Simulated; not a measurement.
# Calculated records

```yaml
crystal:
  lattice:
    - [3.2836, -2.2339, 0.0]
    - [3.2836, 2.2339, 0.0]
    - [0.0, 0.0, 8.6938]
  atoms:
    - { symbol: Br, position: [0.861, 0.139, 0.1114] }
    - { symbol: Br, position: [0.639, 0.361, 0.6114] }
    - { symbol: Br, position: [0.139, 0.861, 0.8886] }
    - { symbol: Br, position: [0.361, 0.639, 0.3886] }
basis:
  ecutwfc: 420
  xc_grid: 2
hamiltonian:
  xc: pbesol
  pseudopotentials: { kind: paw, paw: { folder: soft_1 }, xc_functional: pbe }
kpoints:
  mp_grid: { grid: [7, 7, 3] }
scf:
  occupations: { method: fermi_dirac, width: 0.01 }
  max_iter: 150
output:
  forces: true
  stress: true
relax:
  f_tol: 0.01
  max_steps: 60
  cell: {}
checkpoint:
  write: "../pbesol.run"
  compress: false
  write_wavefunctions: false
  write_every: 100000
# title: solid Br2 (Cmce): relaxation for a chemical potential
# method: plane-wave PAW DFT, PBEsol; relaxation of a reference phase for chemical potentials; PAW set soft_1
# program: unnamed code
# settings: cutoff 420 eV, 7×7×3 k-mesh, smearing width 0.01 eV, PAW set soft 1
# cost: 1 run, 21 s in all on 2 threads of Arm Neoverse V2, shared host (the runs of this entry)
# volume per atom, start and end: 31.89 and 30.76 Å³
# cell vectors at the end, lengths: 4.112, 4.112, 8.526 Å
```

[Logs are printed without paths, hosts, clocks, repeated set-up lines and the standing remarks that a program may print on its own settings, such as how far it seeks lower states.]

[Hosts, paths, dates, database ids (printed as entryN), source tags and the programs' standing remarks are cut or masked in the printed files.]
